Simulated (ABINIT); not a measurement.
**A GW run on ZrSe2 (P-3m1) in ABINIT, with inputs changed**

A base run on ZrSe2 (P-3m1), then changed inputs.

Calculated with ABINIT 10.8.3; PBE and many-body steps on it, plane waves.

## 1. Starting point

It takes space group P-3m1 (No. 164, trigonal). Conventional cell: a = 3.766 Å, b = 3.766 Å, c = 6.150 Å, α = 90.00°, β = 90.00°, γ = 120.00°. Nearest to Zr lie 6 Se at 2.69 Å. Nearest to Se lie 3 Zr at 2.69 Å. Farther neighbours and most contacts between anions are not listed.

Structure file:

```cif
data_structure
_symmetry_space_group_name_H-M 'P 1'
_symmetry_Int_Tables_number 1
_cell_length_a 3.7660
_cell_length_b 3.7660
_cell_length_c 6.1500
_cell_angle_alpha 90.000
_cell_angle_beta 90.000
_cell_angle_gamma 120.000
_cell_volume 75.54
loop_
_atom_site_label
_atom_site_type_symbol
_atom_site_fract_x
_atom_site_fract_y
_atom_site_fract_z
_atom_site_occupancy
Zr1 Zr 0.00000 0.00000 0.00000 1
Se2 Se 0.66667 0.33333 0.74195 1
Se3 Se 0.33333 0.66667 0.25805 1
```

 The runs that relaxed it are not among those shown.

## 2. Screening, 3×3×2 mesh, 247 bands, screening to 190.5 eV

This step: ABINIT 10.8.3; RPA screening on PBE, plane waves, norm-conserving pseudopotentials.

The RPA dielectric matrix is built and inverted for each q.

File run.abi:

```
acell 3*1.0 Angstrom
rprim 
  3.765999999623 0.000000000087 0.000000000000
  -1.882999999887 3.261451670282 0.000000000000
  0.000000000000 0.000000000000 6.150000000000
ntypat 2
znucl 40 34
natom 3
typat 1 2 2
xred 
  -0.000000000000 -0.000000000000 0.000000000000
  0.666666666667 0.333333333333 0.741954167904
  0.333333333333 0.666666666667 0.258045832096
pp_dirpath "pseudos"
pseudos "Zr.upf, Se.upf"
ecut 39
ngkpt 3 3 2
nshiftk 1
shiftk 0 0 0
kptopt 1
chksymbreak 0
istwfk *1
occopt 1
irdwfk 1
optdriver 3
nband 247
ecuteps 7
inclvkb 2
awtr 1
symchi 1
indata_prefix "in"
outdata_prefix "out"
tmpdata_prefix "tmp"
```

Command:

```sh
$ OMP_NUM_THREADS=1 mpirun -n 8 abinit run.abi > log
```

Log:

```text
.Version 10.8.3 of ABINIT. v10.8.2 released Aug 2026.

 Symmetries : space group P-3 m 1 (#164); Bravais hP (primitive hexag.)
[... echo of the input left out ...]
== DATASET  1 ==================================================================
-   mpi_nproc: 8, omp_nthreads: 1 (-1 if OMP is not activated)

--- !DatasetInfo
iteration_state: {dtset: 1, }
dimensions: {natom: 3, nkpt: 6, mband: 247, nsppol: 1, nspinor: 1, nspden: 1, mpw: 5958, }
cutoff_energies: {ecut:  39.0, pawecutdg:  -1.0, }
electrons: {nelect:   4.40000000E+01, charge:   0.00000000E+00, occopt:   1.00000000E+00, tsmear:   1.00000000E-02, }

 SCREENING: Calculation of the susceptibility and dielectric matrices

 Based on a program developped by R.W. Godby, V. Olevano, G. Onida, and L. Reining.
 Incorporated in ABINIT by V. Olevano, G.-M. Rignanese, and M. Torrent.
.Using double precision arithmetic ; gwpc =  8

[... cell and pseudopotentials left out ...]
--------------------------------------------------------------------------------

 ==== K-mesh for the wavefunctions ====
 Number of points in the irreducible wedge :     6
[... list of points left out ...]
 Together with 12 symmetry operations and time-reversal symmetry
 yields    18 points in the full Brillouin Zone.

 ==== Q-mesh for the screening function ====
 Number of points in the irreducible wedge :     6
[... list of points left out ...]
 Together with 12 symmetry operations and time-reversal symmetry
 yields    18 points in the full Brillouin Zone.

 setmesh: FFT mesh size selected  =    25x   25x   48
          total number of points  =        30000

 vcoul_init : cutoff-mode = AUXILIARY_FUNCTION
 q-points for optical limit:   1
     1)      0.000010    0.000020    0.000030

- screening: taking advantage of time-reversal symmetry
- Maximum band index for partially occupied states nbvw = 22
- Remaining bands to be divided among processors   nbcw = 225
- Number of bands treated by each node ~28

 Number of electrons calculated from density =   44.0000; Expected =   44.0000
 average of density, n =  0.086316
 r_s =    1.4037
 omega_plasma =   28.3400 [eV]

 calculating chi0 at frequencies [eV] :
  1    0.000000E+00    0.000000E+00
  2    0.000000E+00    2.834004E+01

--------------------------------------------------------------------------------
  q-point number  1        q = ( 0.000000, 0.000000, 0.000000) [r.l.u.]
--------------------------------------------------------------------------------
[... chi0 elements left out ...]
 For q-point:  0.000010 0.000020 0.000030
  dielectric constant =  33.1663
  dielectric constant without local fields =  38.2745

  Average fulfillment of the sum rule on Im[epsilon] for q-point    1 :     80.18  [%]
[... wings left out ...]
  q-point number  2        q = ( 0.333333, 0.000000, 0.000000) [r.l.u.]
--------------------------------------------------------------------------------
[... chi0 elements left out ...]
  Average fulfillment of the sum rule on Im[epsilon] for q-point    2 :     84.30  [%]

 [... 4 further q-points ...]
```

Wall time 36 s (8 MPI ranks of Arm Neoverse V2, shared host); peak memory 2.1 GiB; 4.8 min of CPU time.

This step gave:

```
ε∞ with local fields, on this mesh, along the program's q direction : 33.17
the same without local fields                                       : 38.27
plasma frequency                                                    : 28.34 eV
plane waves in the screening matrix                                 : 451
```

Local fields lower ε∞ by 13 %. On a Γ-centred mesh this coarse the value itself is usually too large, while a short band sum pulls it down.

## 3. Base

The self-energy is evaluated for the states that the input lists, and the levels follow from it, in one-shot runs by the linearised quasiparticle equation.

This step: G0W0 on PBE, plane waves, norm-conserving pseudopotentials.

Edit run.abi of step 2 so:

```diff
@@ -24,8 +24,17 @@
 irdwfk 1
-optdriver 3
+optdriver 4
 nband 247
+gwcalctyp 0
+ecutsigx 39
+symsigma 1
+nkptgw 2
+kptgw 
+  0.0000000000 0.0000000000 0.0000000000
+  0.3333333333 0.0000000000 0.5000000000
+bdgw 
+  20 24
+  21 24
 ecuteps 7
-inclvkb 2
-awtr 1
-symchi 1
+irdscr 1
+ppmodel 1
 indata_prefix "in"
```

Log:

```text
.Version 10.8.3 of ABINIT. v10.8.2 released Aug 2026.

 Symmetries : space group P-3 m 1 (#164); Bravais hP (primitive hexag.)
[... echo of the input left out ...]
== DATASET  1 ==================================================================
-   mpi_nproc: 8, omp_nthreads: 1 (-1 if OMP is not activated)

--- !DatasetInfo
iteration_state: {dtset: 1, }
dimensions: {natom: 3, nkpt: 6, mband: 247, nsppol: 1, nspinor: 1, nspden: 1, mpw: 5958, }
cutoff_energies: {ecut:  39.0, pawecutdg:  -1.0, }
electrons: {nelect:   4.40000000E+01, charge:   0.00000000E+00, occopt:   1.00000000E+00, tsmear:   1.00000000E-02, }

 SIGMA: Calculation of the GW corrections

 Based on a program developped by R.W. Godby, V. Olevano, G. Onida, and L. Reining.
 Incorporated in ABINIT by V. Olevano, G.-M. Rignanese, and M. Torrent.
.Using double precision arithmetic ; gwpc =  8

[... cell and pseudopotentials left out ...]
--------------------------------------------------------------------------------

 ==== K-mesh for the wavefunctions ====
 Number of points in the irreducible wedge :     6
[... list of points left out ...]
 Together with 12 symmetry operations and time-reversal symmetry
 yields    18 points in the full Brillouin Zone.

 ==== Q-mesh for screening function ====
 Number of points in the irreducible wedge :     6
[... list of points left out ...]
 Together with 12 symmetry operations and time-reversal symmetry
 yields    18 points in the full Brillouin Zone.

 vcoul_init : cutoff-mode = AUXILIARY_FUNCTION
 q-points for optical limit:   1
     1)      0.000010    0.000020    0.000030
 setmesh: FFT mesh size selected  =    36x   36x   72
          total number of points  =        93312

 Number of electrons calculated from density =   44.0000; Expected =   44.0000
 average of density, n =  0.086316
 r_s =    1.4037
 omega_plasma =   28.3400 [eV]

 === KS Band Gaps ===
  >>>> For spin  1
   Minimum direct gap =   1.0175 [eV], located at k-point      :   0.0000  0.0000  0.0000
   Fundamental gap    =   0.4718 [eV], Top of valence bands at :   0.0000  0.0000  0.0000
                                       Bottom of conduction at :   0.3333  0.0000  0.5000
 SIGMA fundamental parameters:
 PLASMON POLE MODEL  1
 number of plane-waves for SigmaX                 5907
 number of plane-waves for SigmaC and W            451
 number of plane-waves for wavefunctions          5907
 number of bands                                   247
 number of independent spin polarizations            1
 number of spinorial components                      1
 number of k-points in IBZ                           6
 number of q-points in IBZ                           6
 number of symmetry operations                      12
 number of k-points in BZ                           18
 number of q-points in BZ                           18
 number of frequencies for dSigma/dE                 9
 frequency step for dSigma/dE [eV]                0.25
 number of omega for Sigma on real axis              0
 max omega for Sigma on real axis  [eV]           0.00
 zcut for avoiding poles [eV]                     0.10

 EPSILON^-1 parameters (SCR file):
 dimension of the eps^-1 matrix on file            451
 dimension of the eps^-1 matrix used               451
 number of plane-waves for wavefunctions          5907
 number of bands                                   247
 number of q-points in IBZ                           6
 number of frequencies                               2
 number of real frequencies                          1
 number of imag frequencies                          1

 matrix elements of self-energy operator (all in [eV])

 Perturbative Calculation

--- !SelfEnergy_ee
iteration_state: {dtset: 1, }
kpoint     : [   0.000,    0.000,    0.000, ]
spin       : 1
KS_gap     :    1.017
QP_gap     :    2.523
Delta_QP_KS:    1.506
data: !SigmaeeData |
     Band     E0 <VxcDFT>   SigX SigC(E0)      Z dSigC/dE  Sig(E)    E-E0       E
       20   5.323 -14.283 -17.553   1.855   0.788  -0.269 -15.398  -1.115   4.207
       21   5.323 -14.283 -17.553   1.855   0.788  -0.269 -15.398  -1.115   4.207
       22   5.361 -14.154 -17.165   1.672   0.787  -0.270 -15.209  -1.054   4.307
       23   6.379 -13.953  -8.204  -5.171   0.781  -0.281 -13.502   0.451   6.830
       24   6.379 -13.953  -8.204  -5.171   0.781  -0.281 -13.502   0.451   6.830

--- !SelfEnergy_ee
iteration_state: {dtset: 1, }
kpoint     : [   0.333,    0.000,    0.500, ]
spin       : 1
KS_gap     :    1.575
QP_gap     :    2.759
Delta_QP_KS:    1.184
data: !SigmaeeData |
     Band     E0 <VxcDFT>   SigX SigC(E0)      Z dSigC/dE  Sig(E)    E-E0       E
       21   4.146 -13.339 -16.552   1.945   0.784  -0.276 -14.333  -0.994   3.152
       22   4.258 -13.675 -16.777   1.856   0.784  -0.275 -14.652  -0.978   3.280
       23   5.833 -13.008  -8.243  -4.502   0.788  -0.269 -12.801   0.206   6.040
       24   7.752 -14.875  -8.837  -5.522   0.766  -0.305 -14.480   0.395   8.147

== END DATASET(S) ==============================================================
================================================================================

 -outvars: echo values of variables after computation  --------
           etotal      0.0000000000E+00
            nband         247
             nkpt           6
          spgroup         164
 [... the other variables as echoed above ...]

 Calculation completed.
```

Elapsed: 21 s, on 8 MPI ranks; peak memory 2.1 GiB.

Numbers from this step:

```
G0W0 gap on the points computed              : 1.733 eV
starting gap on the mesh                     : 0.4718 eV
k of the valence top                         : 0, 0, 0
k of the conduction bottom                   : 0.3333, 0, 0.5
Z at the valence top                         : 0.787
Z at the conduction bottom                   : 0.788
least direct G0W0 gap on the computed points : 2.523 eV
```

The gap on the mesh goes from 0.47 eV to 1.73 eV, a correction of +1.26 eV.

## 4. Coulomb singularity

Edit run.abi of step 3 so:

```diff
@@ -39,2 +39,3 @@
 ppmodel 1
+gw_icutcoul 0
 indata_prefix "in"
```

Log:

```text
.Version 10.8.3 of ABINIT. v10.8.2 released Aug 2026.

 Symmetries : space group P-3 m 1 (#164); Bravais hP (primitive hexag.)
[... echo of the input left out ...]
== DATASET  1 ==================================================================
-   mpi_nproc: 8, omp_nthreads: 1 (-1 if OMP is not activated)

--- !DatasetInfo
iteration_state: {dtset: 1, }
dimensions: {natom: 3, nkpt: 6, mband: 247, nsppol: 1, nspinor: 1, nspden: 1, mpw: 5958, }
cutoff_energies: {ecut:  39.0, pawecutdg:  -1.0, }
electrons: {nelect:   4.40000000E+01, charge:   0.00000000E+00, occopt:   1.00000000E+00, tsmear:   1.00000000E-02, }

 SIGMA: Calculation of the GW corrections

 Based on a program developped by R.W. Godby, V. Olevano, G. Onida, and L. Reining.
 Incorporated in ABINIT by V. Olevano, G.-M. Rignanese, and M. Torrent.
.Using double precision arithmetic ; gwpc =  8

[... cell and pseudopotentials left out ...]
--------------------------------------------------------------------------------

 ==== K-mesh for the wavefunctions ====
 Number of points in the irreducible wedge :     6
[... list of points left out ...]
 Together with 12 symmetry operations and time-reversal symmetry
 yields    18 points in the full Brillouin Zone.

 ==== Q-mesh for screening function ====
 Number of points in the irreducible wedge :     6
[... list of points left out ...]
 Together with 12 symmetry operations and time-reversal symmetry
 yields    18 points in the full Brillouin Zone.

 === Spherical cutoff ===

  Cutoff radius .........    12.9872 [Bohr]
  Volume of the sphere ..    9175.62 [Bohr^3]
 q-points for optical limit:   1
     1)      0.000010    0.000020    0.000030
 setmesh: FFT mesh size selected  =    36x   36x   72
          total number of points  =        93312

[...]
number of omega for Sigma on real axis              0
 max omega for Sigma on real axis  [eV]           0.00
 zcut for avoiding poles [eV]                     0.10

 EPSILON^-1 parameters (SCR file):
 dimension of the eps^-1 matrix on file            451
 dimension of the eps^-1 matrix used               451
 number of plane-waves for wavefunctions          5907
 number of bands                                   247
 number of q-points in IBZ                           6
 number of frequencies                               2
 number of real frequencies                          1
 number of imag frequencies                          1

 matrix elements of self-energy operator (all in [eV])

 Perturbative Calculation

--- !SelfEnergy_ee
iteration_state: {dtset: 1, }
kpoint     : [   0.000,    0.000,    0.000, ]
spin       : 1
KS_gap     :    1.017
QP_gap     :    2.620
Delta_QP_KS:    1.602
data: !SigmaeeData |
     Band     E0 <VxcDFT>   SigX SigC(E0)      Z dSigC/dE  Sig(E)    E-E0       E
       20   5.323 -14.283 -17.809   1.902   0.789  -0.268 -15.564  -1.281   4.041
       21   5.323 -14.283 -17.809   1.902   0.789  -0.268 -15.564  -1.281   4.041
       22   5.361 -14.154 -17.266   1.609   0.789  -0.267 -15.341  -1.186   4.175
[...]
--- !SelfEnergy_ee
iteration_state: {dtset: 1, }
kpoint     : [   0.333,    0.000,    0.500, ]
spin       : 1
KS_gap     :    1.575
QP_gap     :    2.852
Delta_QP_KS:    1.276
data: !SigmaeeData |
     Band     E0 <VxcDFT>   SigX SigC(E0)      Z dSigC/dE  Sig(E)    E-E0       E
[...]
23   5.833 -13.008  -8.345  -4.489   0.787  -0.270 -12.871   0.137   5.970
       24   7.752 -14.875  -8.814  -5.553   0.768  -0.303 -14.485   0.390   8.142

== END DATASET(S) ==============================================================
================================================================================

 -outvars: echo values of variables after computation  --------
           etotal      0.0000000000E+00
            nband         247
             nkpt           6
          spgroup         164
 [... the other variables as echoed above ...]

 Calculation completed.
```

The job ended after 22 s (8 MPI ranks; peak memory 2.1 GiB; 2.9 min of CPU time).

This step gave:

```
G0W0 gap on the points computed              : 1.795 eV
starting gap on the mesh                     : 0.4718 eV
k of the valence top                         : 0, 0, 0
k of the conduction bottom                   : 0.3333, 0, 0.5
Z at the valence top                         : 0.789
Z at the conduction bottom                   : 0.787
least direct G0W0 gap on the computed points : 2.62 eV
```

Against G0W0 in ABINIT (3×3×2 mesh, 247 bands, screening to 190.5 eV, Godby-Needs plasmon pole), the gap moves by +0.062 eV.

## 5. Side by side

Times are wall times on 8 MPI ranks of Arm Neoverse V2, shared host, good to a factor of about two. A run's time includes the screening step that it read.

| run | mesh | bands | screening cutoff (eV) | DFT gap (eV) | gap on the mesh (eV) | direct (eV) | ε∞ used | time |
| --- | --- | --- | --- | --- | --- | --- | --- | --- |
| base | 3×3×2 | 247 | 190.5 | 0.472 | 1.733 | 2.523 | 33.17 | 58 s |
| Coulomb singularity | 3×3×2 | 247 | 190.5 | 0.472 | 1.795 | 2.620 | 33.17 | 58 s |

## 6. Summary of results

- base: 1.733 eV
- Coulomb singularity: 1.795 eV
- known limits: not at the basis limit; exchange with frozen shells missing; mesh may overstate the screening; no spin-orbit coupling; coarse k mesh

What this shows: Coulomb singularity: +0.062 eV against base (keys changed: gw_icutcoul). Bands and cutoff are finite, so the gap is not at the basis limit. The miss can reach some tenths of an eV and take either sign; the mesh is an error of its own. In the G0W0 runs levels were corrected at 2 k points alone, so a gap called «on the mesh» is the least over those, and an edge elsewhere would be missed. The 3×3×2 mesh is coarse for this cell, which bears on the long-range parts of exchange and screening. The norm-conserving file of at least one element keeps a d shell over frozen s and p shells of the same row. Exchange with those shells is missing from the self-energy, an error of 0.3 to 0.9 eV in cases checked, whose sign depends on which edge lies on those atoms. The RPA ε∞ on this mesh reaches over 25; with a narrow direct gap a coarse mesh can overstate it, and the correction is then too small. The many-body steps are scalar-relativistic: spin-orbit coupling is not in them.

[Paths, hosts, dates, memory and timing lines, banners, echoed tables and standing remarks are left out of the program output.]

[Logs are printed without paths, hosts, clocks, repeated set-up lines and the standing remarks that a program may print on its own settings, such as how far it seeks lower states.]

[Runs of the session that timed out or met a known fault of the program may be left out.]

[Hosts, paths, dates, database ids (printed as entryN), source tags and the programs' standing remarks are cut or masked in the printed files.]

[G0W0 gaps are taken among the corrected bands and points alone; a level outside them can change the order at an edge.]

[Where the unnamed code stands beside ABINIT at settings called matched, ABINIT's density can come from a denser mesh and the files from another edition; pairs whose starting gaps differed by over 0.03 eV were left out, so agreement reads better than it is.]
